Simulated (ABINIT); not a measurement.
A series of runs on Al2O3 (R-3).

```xyz
10
Lattice="2.3988 1.3849 4.4627 -2.3988 1.3849 4.4627 0.0000 -2.7699 4.4627" Properties=species:S:1:pos:R:3 pbc="T T T"
Al    0.0000    0.0000    0.0000
Al    0.0000    0.0000    6.6941
Al    0.0000    0.0000    9.2806
Al    0.0000    0.0000    4.1075
O     0.6910   -1.2973    5.4640
O     1.4690   -0.0502    7.9241
O    -0.7780   -1.2471    7.9241
O     0.7780    1.2471    5.4640
O    -1.4690    0.0502    5.4640
O    -0.6910    1.2973    7.9241
```

The cell and positions are those that the Materials Project relaxed with its own functionals (PBE, PBE+U or r2SCAN), kept fixed. This is not the form that Al2O3 usually takes at ambient conditions.

G0W0 on LDA (4×4×4 mesh, Godby-Needs plasmon pole), bands and screening cutoff raised together. Program: ABINIT 10.8.3.

```
                             run  1000 / bands  G0W0 gap (eV)
  243 bands, screening to 157 eV         4.115          8.610
171 bands, screening to 120.8 eV         5.848          8.542
 120 bands, screening to 90.6 eV         8.333          8.460
  63 bands, screening to 50.3 eV         15.87          8.681
```

Fit the values against 1000 / bands by a straight line and predict the withheld run, 87 bands, screening to 68.6 eV (1000 / bands = 11.49). How good is the prediction?

Least squares: the means are x = 8.542 and y = 8.573 eV; Σ(x − x̄)(y − ȳ) = 0.7351 and Σ(x − x̄)² = 80.64, so the slope is 0.009115.

G0W0: 8.495 +0.00912 x eV, with an r.m.s. residual of 0.071 eV. It predicts 8.600 eV; the run gave 8.479 eV, a miss of −0.121 eV, 55 % of the range of the series. The form is too simple for this series: the cheapest rung is not yet where the law holds.

With all rows in place the slope between neighbours lies between -0.03924 and +0.04613, so the series is no line and its intercept is not to be trusted.

Limits: not at the basis limit.

Measured cost of this study's runs, whether or not they are used above (ABINIT, LDA, Al2O3, 10 atoms, cutoff 36 Ha), all on 4 MPI ranks of Arm Neoverse V2, shared host:

| run | k-mesh | bands | screening cutoff | frequencies | wall time |
| --- | --- | --- | --- | --- | --- |
| SCF | 6×6×6 | – | – | – | 1.8 min |
| states at fixed density | 4×4×4 | 376 | – | – | 9.8 min |
| screening | 4×4×4 | 63 | 1.9 Ha | plasmon pole | 2.4 min |
| G0W0 self-energy | 4×4×4 | 63 | 1.9 Ha | plasmon pole | 16 s |
| screening | 4×4×4 | 87 | 2.5 Ha | plasmon pole | 3.8 min |
| G0W0 self-energy | 4×4×4 | 87 | 2.5 Ha | plasmon pole | 21 s |
| screening | 4×4×4 | 120 | 3.3 Ha | plasmon pole | 5.8 min |
| G0W0 self-energy | 4×4×4 | 120 | 3.3 Ha | plasmon pole | 34 s |
| screening | 4×4×4 | 171 | 4.4 Ha | plasmon pole | 12 min |
| G0W0 self-energy | 4×4×4 | 171 | 4.4 Ha | plasmon pole | 89 s |
| screening | 4×4×4 | 243 | 5.8 Ha | plasmon pole | 21 min |
| G0W0 self-energy | 4×4×4 | 243 | 5.8 Ha | plasmon pole | 3.4 min |

Each time is that of one step. Some steps read the files of earlier runs, which need not all be listed here.

[Paths, hosts, dates, memory and timing lines, banners, echoed tables and standing remarks are left out of the program output.]

[Logs are printed without paths, hosts, clocks, repeated set-up lines and the standing remarks that a program may print on its own settings, such as how far it seeks lower states.]

[Runs of the session that timed out or met a known fault of the program may be left out.]

[Hosts, paths, dates, database ids (printed as entryN), source tags and the programs' standing remarks are cut or masked in the printed files.]

[G0W0 gaps are taken among the corrected bands and points alone; a level outside them can change the order at an edge.]

[Where the unnamed code stands beside ABINIT at settings called matched, ABINIT's density can come from a denser mesh and the files from another edition; pairs whose starting gaps differed by over 0.03 eV were left out, so agreement reads better than it is.]
